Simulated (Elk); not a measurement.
**GaAs: convergence and level of theory in optics**

Settings are changed, step by step, from a base run on GaAs.

Main program and level: Elk 11.2.3 (patched build); DFT, PBE, all-electron APW+lo, Dirac cores, scalar-relativistic bands, independent-particle optical response without local fields.

This is a report of a sequence of runs, with most program output left out.

## Step 1: Set-up

Symmetry: F-43m, No. 216, cubic system. The conventional cell has a = 5.654 Å, b = 5.654 Å, c = 5.654 Å, α = 90.00°, β = 90.00°, γ = 90.00°. As has 4 Ga at 2.45 Å nearest. Nearest to Ga lie 4 As at 2.45 Å. Farther neighbours are not listed.

## Step 2: Ground state

The self-consistent density comes first; it also tells whether there is a gap, which decides the occupations and the need for a Drude term.

This step: DFT, PBE, all-electron APW+lo, Dirac cores, scalar-relativistic bands, ground state (Elk 11.2.3 (patched build)).

elk.in

```
tasks
  0
  120

xctype
  20

nempty
  12

lorbcnd
  .true.

rgkmax
  7.0

swidth
  0.0018375

maxscl
  100

epsengy
  1e-05

sppath
  './'

avec
  0.000000000000 5.341972295398 5.341972295398
  5.341972295398 0.000000000000 5.341972295398
  5.341972295398 5.341972295398 0.000000000000

atoms
  2
  'As.in'
  1
  0.750000000000 0.750000000000 0.750000000000   0.000 0.000 0.000
  'Ga.in'
  1
  0.000000000000 0.000000000000 0.000000000000   0.000 0.000 0.000

ngridk
  11 11 11
```

On the command line:

```console
$ OMP_NUM_THREADS=4 elk
```

Run time: 19 s. Hardware: 4 threads of Arm Neoverse V2, shared host; peak memory 0.11 GiB.

Read-outs, printed or worked out from the files:

```
total energy           : -4205 Ha
Fermi energy           : 5.081 eV
DOS at the Fermi level : 7.44e-4 states/eV/cell
gap on the k-mesh      : 0.5171 eV
direct gap on the mesh : 0.5171 eV
```

There is a gap, 0.52 eV on this mesh (points off the mesh can give less), so no carriers' term is needed.

## Step 3: Independent particles

With the density converged, the vertical transitions are summed over the zone.

This step: DFT, PBE, all-electron APW+lo, Dirac cores, scalar-relativistic bands, independent-particle optical response without local fields (Elk 11.2.3 (patched build)).

Changes to elk.in since step 2:

```diff
@@ -1,4 +1,6 @@
 tasks
-  0
-  120
+  121
+
+optcomp
+  1 1
 
@@ -17,9 +19,7 @@
 swidth
-  0.0018375
+  0.0055124
 
-maxscl
-  100
-
-epsengy
-  1e-05
+wplot
+  400 100 0
+  0.0 0.51449
```

On the command line:

```console
$ OMP_NUM_THREADS=4 elk
```

Run time: 1.6 s. Hardware: 4 threads; peak memory 0.04 GiB.

This step gave:

| Property | Result |
| --- | --- |
| electronic dielectric constant ε∞, mean over x, y and z (by symmetry where fewer were run) | 19.01 |

The Im ε, E ∥ x has structure finer than the step of the table below, so its rows give means over 0.25 eV, whole bins alone (the curve runs from 0 to 14.0 eV). Peaks (eV: height): 0.525: 9.57, 2.135: 17.4, 4.095: 27.9, 4.900: 19.3.

Sum at mesh points, not converged in k; values under the direct gap are tails of Lorentzian lines. Table of Im ε, E ∥ x by photon energy; means over each step:

photon energy (eV), Im ε, E ∥ x and a bar:
```
     0.25        2.3 ##
     0.50        7.9 #########
     0.75        3.5 ####
     1.00        1.6 #
     1.25        2.1 ##
     1.50        5.3 ######
     1.75        5.2 ######
     2.00       11.8 ##############
     2.25       13.0 ###############
     2.50        9.6 ###########
     2.75       11.0 #############
     3.00       12.0 ##############
     3.25       11.6 ##############
     3.50       11.4 #############
     3.75       16.9 ####################
     4.00       25.3 ##############################
     4.25       22.6 ###########################
     4.50       12.5 ###############
     4.75       15.8 ###################
     5.00       17.8 #####################
     5.25       11.3 #############
     5.50        9.3 ###########
     5.75        9.0 ##########
     6.00        6.3 #######
     6.25        6.0 #######
     6.50        5.8 ######
     6.75        5.6 ######
     7.00        5.0 #####
     7.25        3.4 ####
     7.50        2.9 ###
     7.75        2.6 ###
     8.00        2.8 ###
     8.25        2.3 ##
     8.50        2.0 ##
     8.75        2.3 ##
     9.00        1.9 ##
     9.25        1.9 ##
     9.50        1.8 ##
     9.75        1.3 #
    10.00        1.2 #
    10.25        1.1 #
    10.50        1.1 #
    10.75        1.1 #
    11.00        1.0 #
    11.25        0.8 
    11.50        0.7 
    11.75        0.7 
    12.00        0.6 
    12.25        0.6 
    12.50        0.6 
    12.75        0.5 
    13.00        0.5 
    13.25        0.5 
    13.50        0.4 
    13.75        0.4
```

## Step 4: Scissors of 0.25 eV

The gap is opened by hand; the transitions move up and the static response falls.

Changes to elk.in since step 3:

```diff
@@ -25,2 +25,5 @@
 
+scissor
+  0.009187
+
 sppath
```

On the command line:

```console
$ OMP_NUM_THREADS=4 elk
```

It took 1.6 s on 4 threads; peak memory 0.04 GiB.

This step gave:

- electronic dielectric constant ε∞, mean over x, y and z (by symmetry where fewer were run): 16.58

The Im ε has structure finer than the step of the table below, so its rows give means over 0.5 eV, whole bins alone (the curve runs from 0 to 14.0 eV). Peaks (eV: height): base run 0.52: 9.57, 2.13: 17.4, 4.09: 27.9, 4.90: 19.3; scissors of 0.25 eV 0.77: 9.74, 2.38: 17.4, 4.34: 27.9, 5.18: 19.3.

The runs together. Im ε against photon energy; means over each step:

| photon energy (eV) | base run | scissors of 0.25 eV |
| --- | --- | --- |
| 0.5 | 5.91 | 3.41 |
| 1.0 | 1.85 | 4.39 |
| 1.5 | 4.55 | 2.61 |
| 2.0 | 11.1 | 6.35 |
| 2.5 | 10.1 | 12.5 |
| 3.0 | 11.9 | 11.0 |
| 3.5 | 12.3 | 11.5 |
| 4.0 | 23.8 | 17.3 |
| 4.5 | 14.5 | 21.4 |
| 5.0 | 16.4 | 15.7 |
| 5.5 | 9.59 | 12.1 |
| 6.0 | 6.69 | 8.53 |
| 6.5 | 5.83 | 5.97 |
| 7.0 | 4.79 | 5.56 |
| 7.5 | 2.88 | 3.60 |
| 8.0 | 2.68 | 2.70 |
| 8.5 | 2.15 | 2.35 |
| 9.0 | 2.03 | 2.18 |
| 9.5 | 1.73 | 1.90 |
| 10.0 | 1.21 | 1.39 |
| 10.5 | 1.08 | 1.12 |
| 11.0 | 0.962 | 1.09 |
| 11.5 | 0.736 | 0.814 |
| 12.0 | 0.603 | 0.683 |
| 12.5 | 0.550 | 0.573 |
| 13.0 | 0.487 | 0.502 |
| 13.5 | 0.423 | 0.466 |

ε∞ goes from 19.0 to 16.6, at about the same cost with the bands' step included (this step alone took 1.6 s, against 1.6 s).

## Step 5: Scissors of 0.5 eV

A scissors shift moves all empty bands up rigidly, as a cheap stand-in for the quasiparticle correction.

Changes to elk.in since step 4:

```diff
@@ -26,3 +26,3 @@
 scissor
-  0.009187
+  0.018375
```

On the command line:

```console
$ OMP_NUM_THREADS=4 elk
```

Wall time 1.6 s (4 threads); peak memory 0.04 GiB.

Numbers from this step:

| Property | Result |
| --- | --- |
| electronic dielectric constant ε∞, mean over x, y and z (by symmetry where fewer were run) | 14.96 |

The Im ε has structure finer than the step of the table below, so its rows give means over 0.5 eV, whole bins alone (the curve runs from 0 to 14.0 eV). Peaks (eV: height): base run 0.52: 9.57, 2.13: 17.4, 4.09: 27.9, 4.90: 19.3; scissors of 0.5 eV 1.01: 9.82, 2.62: 17.4, 4.62: 27.9, 5.42: 19.3.

The runs together. Im ε against photon energy; means over each step:

| photon energy (eV) | base run | scissors of 0.5 eV |
| --- | --- | --- |
| 0.5 | 5.91 | 0.962 |
| 1.0 | 1.85 | 6.16 |
| 1.5 | 4.55 | 1.97 |
| 2.0 | 11.1 | 4.62 |
| 2.5 | 10.1 | 11.2 |
| 3.0 | 11.9 | 10.2 |
| 3.5 | 12.3 | 11.9 |
| 4.0 | 23.8 | 12.3 |
| 4.5 | 14.5 | 23.8 |
| 5.0 | 16.4 | 14.5 |
| 5.5 | 9.59 | 16.4 |
| 6.0 | 6.69 | 9.60 |
| 6.5 | 5.83 | 6.70 |
| 7.0 | 4.79 | 5.83 |
| 7.5 | 2.88 | 4.79 |
| 8.0 | 2.68 | 2.88 |
| 8.5 | 2.15 | 2.69 |
| 9.0 | 2.03 | 2.15 |
| 9.5 | 1.73 | 2.03 |
| 10.0 | 1.21 | 1.73 |
| 10.5 | 1.08 | 1.21 |
| 11.0 | 0.962 | 1.09 |
| 11.5 | 0.736 | 0.965 |
| 12.0 | 0.603 | 0.738 |
| 12.5 | 0.550 | 0.605 |
| 13.0 | 0.487 | 0.551 |
| 13.5 | 0.423 | 0.489 |

ε∞ goes from 19.0 to 15.0, at about the same cost with the bands' step included (this step alone took 1.6 s, against 1.6 s).

## Step 6: Scissors of 0.75 eV

Changes to elk.in since step 5:

```diff
@@ -26,3 +26,3 @@
 scissor
-  0.018375
+  0.027562
```

On the command line:

```console
$ OMP_NUM_THREADS=4 elk
```

Wall time 1.6 s (4 threads); peak memory 0.04 GiB.

This step gave:

- electronic dielectric constant ε∞, mean over x, y and z (by symmetry where fewer were run): 13.76

The Im ε has structure finer than the step of the table below, so its rows give means over 0.5 eV, whole bins alone (the curve runs from 0 to 14.0 eV). Peaks (eV: height): base run 0.52: 9.57, 2.13: 17.4, 4.09: 27.9, 4.90: 19.3; scissors of 0.75 eV 1.26: 9.84, 2.87: 17.4, 4.87: 28.0, 5.67: 19.3.

The runs together. Table of Im ε by photon energy; means over each step:

| photon energy (eV) | base run | scissors of 0.75 eV |
| --- | --- | --- |
| 0.5 | 5.91 | 0.429 |
| 1.0 | 1.85 | 3.58 |
| 1.5 | 4.55 | 4.48 |
| 2.0 | 11.1 | 2.67 |
| 2.5 | 10.1 | 6.38 |
| 3.0 | 11.9 | 12.6 |
| 3.5 | 12.3 | 11.0 |
| 4.0 | 23.8 | 11.5 |
| 4.5 | 14.5 | 17.4 |
| 5.0 | 16.4 | 21.4 |
| 5.5 | 9.59 | 15.7 |
| 6.0 | 6.69 | 12.1 |
| 6.5 | 5.83 | 8.54 |
| 7.0 | 4.79 | 5.97 |
| 7.5 | 2.88 | 5.57 |
| 8.0 | 2.68 | 3.61 |
| 8.5 | 2.15 | 2.71 |
| 9.0 | 2.03 | 2.36 |
| 9.5 | 1.73 | 2.19 |
| 10.0 | 1.21 | 1.91 |
| 10.5 | 1.08 | 1.39 |
| 11.0 | 0.962 | 1.12 |
| 11.5 | 0.736 | 1.10 |
| 12.0 | 0.603 | 0.816 |
| 12.5 | 0.550 | 0.685 |
| 13.0 | 0.487 | 0.574 |
| 13.5 | 0.423 | 0.504 |

ε∞ goes from 19.0 to 13.8, at about the same cost with the bands' step included (this step alone took 1.6 s, against 1.6 s).

## Step 7: Scissors of 1 eV

Changes to elk.in since step 6:

```diff
@@ -26,3 +26,3 @@
 scissor
-  0.027562
+  0.036749
```

On the command line:

```console
$ OMP_NUM_THREADS=4 elk
```

Elapsed: 1.6 s, on 4 threads; peak memory 0.04 GiB.

This step gave:

* electronic dielectric constant ε∞, mean over x, y and z (by symmetry where fewer were run): 12.81
* main peak of Im epsilon, first axis: 5.104 eV

The Im ε has structure finer than the step of the table below, so its rows give means over 0.5 eV, whole bins alone (the curve runs from 0 to 14.0 eV). Peaks (eV: height): base run 0.52: 9.57, 2.13: 17.4, 4.09: 27.9, 4.90: 19.3; scissors of 1 eV 1.50: 9.82, 3.12: 17.3, 5.11: 28.0, 5.91: 19.3.

The runs together. Im ε against photon energy; means over each step:

| photon energy (eV) | base run | scissors of 1 eV |
| --- | --- | --- |
| 0.5 | 5.91 | 0.249 |
| 1.0 | 1.85 | 1.08 |
| 1.5 | 4.55 | 6.24 |
| 2.0 | 11.1 | 2.02 |
| 2.5 | 10.1 | 4.65 |
| 3.0 | 11.9 | 11.2 |
| 3.5 | 12.3 | 10.2 |
| 4.0 | 23.8 | 11.9 |
| 4.5 | 14.5 | 12.3 |
| 5.0 | 16.4 | 23.9 |
| 5.5 | 9.59 | 14.5 |
| 6.0 | 6.69 | 16.4 |
| 6.5 | 5.83 | 9.61 |
| 7.0 | 4.79 | 6.70 |
| 7.5 | 2.88 | 5.84 |
| 8.0 | 2.68 | 4.79 |
| 8.5 | 2.15 | 2.89 |
| 9.0 | 2.03 | 2.69 |
| 9.5 | 1.73 | 2.16 |
| 10.0 | 1.21 | 2.03 |
| 10.5 | 1.08 | 1.73 |
| 11.0 | 0.962 | 1.22 |
| 11.5 | 0.736 | 1.09 |
| 12.0 | 0.603 | 0.967 |
| 12.5 | 0.550 | 0.740 |
| 13.0 | 0.487 | 0.607 |
| 13.5 | 0.423 | 0.552 |

ε∞ goes from 19.0 to 12.8, at about the same cost with the bands' step included (this step alone took 1.6 s, against 1.6 s).

## Step 8: Scissors of 1.5 eV

Changes to elk.in since step 7:

```diff
@@ -26,3 +26,3 @@
 scissor
-  0.036749
+  0.055124
```

On the command line:

```console
$ OMP_NUM_THREADS=4 elk
```

Wall time 1.6 s (4 threads); peak memory 0.04 GiB.

This step gave:

| Quantity | Value |
| --- | --- |
| electronic dielectric constant ε∞, mean over x, y and z (by symmetry where fewer were run) | 11.37 |
| main peak of Im epsilon, first axis | 5.605 eV |

The Im ε has structure finer than the step of the table below, so its rows give means over 0.5 eV, whole bins alone (the curve runs from 0 to 14.0 eV). Peaks (eV: height): base run 0.52: 9.57, 2.13: 17.4, 4.09: 27.9, 4.90: 19.3; scissors of 1.5 eV 2.03: 9.86, 3.64: 17.5, 5.60: 28.0, 6.40: 19.3.

The runs together. The Im ε by photon energy; means over each step:

| photon energy (eV) | base run | scissors of 1.5 eV |
| --- | --- | --- |
| 0.5 | 5.91 | 0.120 |
| 1.0 | 1.85 | 0.321 |
| 1.5 | 4.55 | 1.13 |
| 2.0 | 11.1 | 6.27 |
| 2.5 | 10.1 | 2.05 |
| 3.0 | 11.9 | 4.67 |
| 3.5 | 12.3 | 11.2 |
| 4.0 | 23.8 | 10.2 |
| 4.5 | 14.5 | 11.9 |
| 5.0 | 16.4 | 12.3 |
| 5.5 | 9.59 | 23.9 |
| 6.0 | 6.69 | 14.6 |
| 6.5 | 5.83 | 16.4 |
| 7.0 | 4.79 | 9.61 |
| 7.5 | 2.88 | 6.70 |
| 8.0 | 2.68 | 5.84 |
| 8.5 | 2.15 | 4.80 |
| 9.0 | 2.03 | 2.89 |
| 9.5 | 1.73 | 2.69 |
| 10.0 | 1.21 | 2.16 |
| 10.5 | 1.08 | 2.04 |
| 11.0 | 0.962 | 1.74 |
| 11.5 | 0.736 | 1.22 |
| 12.0 | 0.603 | 1.09 |
| 12.5 | 0.550 | 0.968 |
| 13.0 | 0.487 | 0.741 |
| 13.5 | 0.423 | 0.608 |

ε∞ goes from 19.0 to 11.4, at about the same cost with the bands' step included (this step alone took 1.6 s, against 1.6 s).

## Step 9: Scissors of 2 eV

Changes to elk.in since step 8:

```diff
@@ -26,3 +26,3 @@
 scissor
-  0.055124
+  0.073499
```

On the command line:

```console
$ OMP_NUM_THREADS=4 elk
```

The job ended after 1.6 s (4 threads; peak memory 0.04 GiB).

Read-outs, printed or worked out from the files:

| Item | Value |
| --- | --- |
| electronic dielectric constant ε∞, mean over x, y and z (by symmetry where fewer were run) | 10.30 |
| main peak of Im epsilon, first axis | 6.105 eV |

The Im ε has structure finer than the step of the table below, so its rows give means over 0.5 eV, whole bins alone (the curve runs from 0 to 14.0 eV). Peaks (eV: height): base run 0.52: 9.57, 2.13: 17.4, 4.09: 27.9, 4.90: 19.3; scissors of 2 eV 2.52: 9.94, 4.13: 17.5, 6.09: 28.0, 6.93: 19.3.

The runs together. Im ε against photon energy; means over each step:

| photon energy (eV) | base run | scissors of 2 eV |
| --- | --- | --- |
| 0.5 | 5.91 | 0.0718 |
| 1.0 | 1.85 | 0.168 |
| 1.5 | 4.55 | 0.355 |
| 2.0 | 11.1 | 1.16 |
| 2.5 | 10.1 | 6.29 |
| 3.0 | 11.9 | 2.06 |
| 3.5 | 12.3 | 4.69 |
| 4.0 | 23.8 | 11.2 |
| 4.5 | 14.5 | 10.2 |
| 5.0 | 16.4 | 11.9 |
| 5.5 | 9.59 | 12.3 |
| 6.0 | 6.69 | 23.8 |
| 6.5 | 5.83 | 14.6 |
| 7.0 | 4.79 | 16.4 |
| 7.5 | 2.88 | 9.61 |
| 8.0 | 2.68 | 6.71 |
| 8.5 | 2.15 | 5.84 |
| 9.0 | 2.03 | 4.80 |
| 9.5 | 1.73 | 2.89 |
| 10.0 | 1.21 | 2.70 |
| 10.5 | 1.08 | 2.16 |
| 11.0 | 0.962 | 2.04 |
| 11.5 | 0.736 | 1.74 |
| 12.0 | 0.603 | 1.22 |
| 12.5 | 0.550 | 1.09 |
| 13.0 | 0.487 | 0.969 |
| 13.5 | 0.423 | 0.742 |

ε∞ goes from 19.0 to 10.3, at about the same cost with the bands' step included (this step alone took 1.6 s, against 1.6 s).

## Step 10: Scissors of 3 eV

Changes to elk.in since step 9:

```diff
@@ -26,3 +26,3 @@
 scissor
-  0.073499
+  0.110248
```

On the command line:

```console
$ OMP_NUM_THREADS=4 elk
```

The job ended after 1.6 s (4 threads; peak memory 0.04 GiB; 6.5 s of CPU time).

Read-outs, printed or worked out from the files:

| Item | Value |
| --- | --- |
| electronic dielectric constant ε∞, mean over x, y and z (by symmetry where fewer were run) | 8.772 |
| main peak of Im epsilon, first axis | 7.105 eV |

The Im ε has structure finer than the step of the table below, so its rows give means over 0.5 eV, whole bins alone (the curve runs from 0 to 14.0 eV). Peaks (eV: height): base run 0.52: 9.57, 2.13: 17.4, 4.09: 27.9, 4.90: 19.3; scissors of 3 eV 3.54: 9.84, 5.14: 17.4, 7.10: 28.0, 7.91: 19.3.

The runs together. The Im ε by photon energy; means over each step:

| photon energy (eV) | base run | scissors of 3 eV |
| --- | --- | --- |
| 0.5 | 5.91 | 0.0346 |
| 1.0 | 1.85 | 0.0743 |
| 1.5 | 4.55 | 0.127 |
| 2.0 | 11.1 | 0.210 |
| 2.5 | 10.1 | 0.389 |
| 3.0 | 11.9 | 1.18 |
| 3.5 | 12.3 | 6.31 |
| 4.0 | 23.8 | 2.08 |
| 4.5 | 14.5 | 4.70 |
| 5.0 | 16.4 | 11.2 |
| 5.5 | 9.59 | 10.2 |
| 6.0 | 6.69 | 11.9 |
| 6.5 | 5.83 | 12.3 |
| 7.0 | 4.79 | 23.9 |
| 7.5 | 2.88 | 14.6 |
| 8.0 | 2.68 | 16.4 |
| 8.5 | 2.15 | 9.63 |
| 9.0 | 2.03 | 6.71 |
| 9.5 | 1.73 | 5.85 |
| 10.0 | 1.21 | 4.81 |
| 10.5 | 1.08 | 2.90 |
| 11.0 | 0.962 | 2.70 |
| 11.5 | 0.736 | 2.17 |
| 12.0 | 0.603 | 2.04 |
| 12.5 | 0.550 | 1.74 |
| 13.0 | 0.487 | 1.22 |
| 13.5 | 0.423 | 1.09 |

ε∞ goes from 19.0 to 8.77, at about the same cost with the bands' step included (this step alone took 1.6 s, against 1.6 s).

## Step 11: RPA with local fields

Local fields let the induced charge screen the field inside the cell, which as a rule lowers ε, most along directions where the density is uneven.

This step: DFT, PBE, all-electron APW+lo, Dirac cores, scalar-relativistic bands, RPA, optical limit (Elk 11.2.3 (patched build)).

Changes to elk.in since step 10:

```diff
@@ -1,3 +1,9 @@
 tasks
-  121
+  320
+
+fxctype
+  1
+
+gmaxrf
+  2.0
 
@@ -25,5 +31,2 @@
 
-scissor
-  0.110248
-
 sppath
```

On the command line:

```console
$ OMP_NUM_THREADS=4 elk
```

Wall time 5.3 min (4 threads); peak memory 0.1 GiB.

Numbers from this step:

| Item | Value |
| --- | --- |
| electronic dielectric constant ε∞, mean over x, y and z (by symmetry where fewer were run) | 17.70 |

[end of part 1 of 2]

[Machine, clock and banner lines and Python warnings are left out of the logs.]

[Logs are printed without paths, hosts, clocks, repeated set-up lines and the standing remarks that a program may print on its own settings, such as how far it seeks lower states.]

[Hosts, paths, dates, database ids (printed as entryN), source tags and the programs' standing remarks are cut or masked in the printed files.]
